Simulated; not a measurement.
## Tc of MoP (P-6m2) from its phonons

What Tc do the phonons of MoP (P-6m2) give, and how does it depend on μ*? The cell shown first is the database's, unrelaxed.

Program: an electronic-structure code. Level of theory: DFT PBE, scalar-relativistic, plane waves, PAW, in the first sound run; inputs show where later runs differ. Results are calculated unless marked as measured.

**1. Starting point**

It takes space group P-6m2 (No. 187, hexagonal). Conventional cell: a = 3.223 Å, b = 3.223 Å, c = 3.191 Å, α = 90.00°, β = 90.00°, γ = 120.00°. Nearest to Mo lie 6 P at 2.45 Å. P has 6 Mo at 2.45 Å nearest. Farther neighbours are not listed.

**2. Electron–phonon run: the database cell, unrelaxed**

The run that gives the couplings also evaluates McMillan's and Allen and Dynes's formulas and, where asked, the Eliashberg equations, over a range of μ*.

Contents of input.yaml:

```yaml
crystal:
  lattice:
    - [3.223, 0.0, 0.0]
    - [-1.6115, 2.7911998764, 0.0]
    - [0.0, 0.0, 3.191]
  atoms:
    - { symbol: Mo, position: [0.0, 0.0, 0.0] }
    - { symbol: P, position: [0.3333333333, 0.6666666667, 0.5] }
kpoints:
  mp_grid: { grid: [9, 9, 8] }
hamiltonian:
  xc: pbe
scf:
  occupations: { method: methfessel_paxton, width: 0.2 }
output:
  eigenvalues: true
phonons:
  method: dfpt
  qmesh: [3, 3, 2]
  temperatures: { t_max: 1000, t_step: 50 }
  qpath:
    path:
      - [[0.0, 0.0, 0.0], [0.5, 0.0, 0.0], [0.33333333, 0.33333333, 0.0], [0.0, 0.0, 0.0], [0.0, 0.0, 0.5], [0.5, 0.0, 0.5], [0.33333333, 0.33333333, 0.5], [0.0, 0.0, 0.5]]
      - [[0.5, 0.0, 0.5], [0.5, 0.0, 0.0]]
      - [[0.33333333, 0.33333333, 0.5], [0.33333333, 0.33333333, 0.0]]
    npoints: 10
  electrical_resistivity:
    mesh: [12, 12, 12]
    temperatures: [20.0, 50.0, 80.0, 100.0, 150.0, 200.0, 273.0, 300.0, 400.0, 500.0, 600.0, 800.0]
  superconductivity: { mesh: [12, 12, 12], eliashberg_equations: false }
```

Run with:

```sh
dft run input.yaml --threads 4 --pin off --max-ram 10240MiB --backend cpu --events-out ev --progress --plain --runs-dir out
```

Then come: resistivity: PseudoDojo files; coupling and resistivity: finite displacements. Settings of the main run: cutoff 420 eV, 9×9×8 k-mesh, Methfessel-Paxton occupations, smearing width 0.2 eV, 12×12×12 scattering mesh, 3×3×2 supercell.

**Question.** What will these runs give for the meshes and coupling constant λ?

In the last run (PBE, finite displacements, supercell 3×3×2, k 9×9×8, scattering 12×12×12), with λ = 0.27 and ħω_log = 27.4 meV, Tc at μ* = 0.13 is 0.0042 K by McMillan's formula and 0.0042 K by Allen and Dynes's. The Allen–Dynes value of 0.052 K at μ* = 0.10 falls under a millikelvin at 0.16. By the run's own test λ is not converged in the fine mesh: it moves by 12 % between the two finest.

```
meshes                        : supercell 3×3×2, k 9×9×8, scattering 12×12×12
coupling constant λ           : 0.271
log mean phonon energy ħω_log : 27.4 meV
Allen–Dynes Tc at μ* = 0.1    : 0.0516 K
Allen–Dynes Tc at μ* = 0.13   : 0.0042 K
```

The run's transport test calls it not converged in the mesh; ρ(300 K) moves by 65 % in the component that moves most. These meshes are coarse. Over the runs, λ takes the values 0.268, 0.271 and 0.271, in the order shown. μ* is a typed number, phonons are harmonic, and spin fluctuations are left out; at μ* = 0.13 McMillan's formula turns 1 % in λ into about 21 % in Tc.

Run times and hardware (PBE, MoP, k-mesh 9×9×8, dense mesh 12×12×12), all on 4 threads of Arm Neoverse V2, shared host:

| run | atoms | cutoff | q-mesh | supercell | wall time |
| --- | --- | --- | --- | --- | --- |
| DFPT phonons and electron-phonon coupling | 2 | 420 eV | 3×3×2 | – | 59 s |
| DFPT phonons and electron-phonon coupling | 2 | 1088.5 eV | 3×3×2 | – | 3.6 min |
| finite-displacement phonons and electron-phonon coupling | 2 in the unit cell | 420 eV | – | 3×3×2 | 3.1 min |

[Logs are printed without paths, hosts, clocks, repeated set-up lines and the standing remarks that a program may print on its own settings, such as how far it seeks lower states.]

[Hosts, paths, dates, database ids (printed as entryN), source tags and the programs' standing remarks are cut or masked in the printed files.]
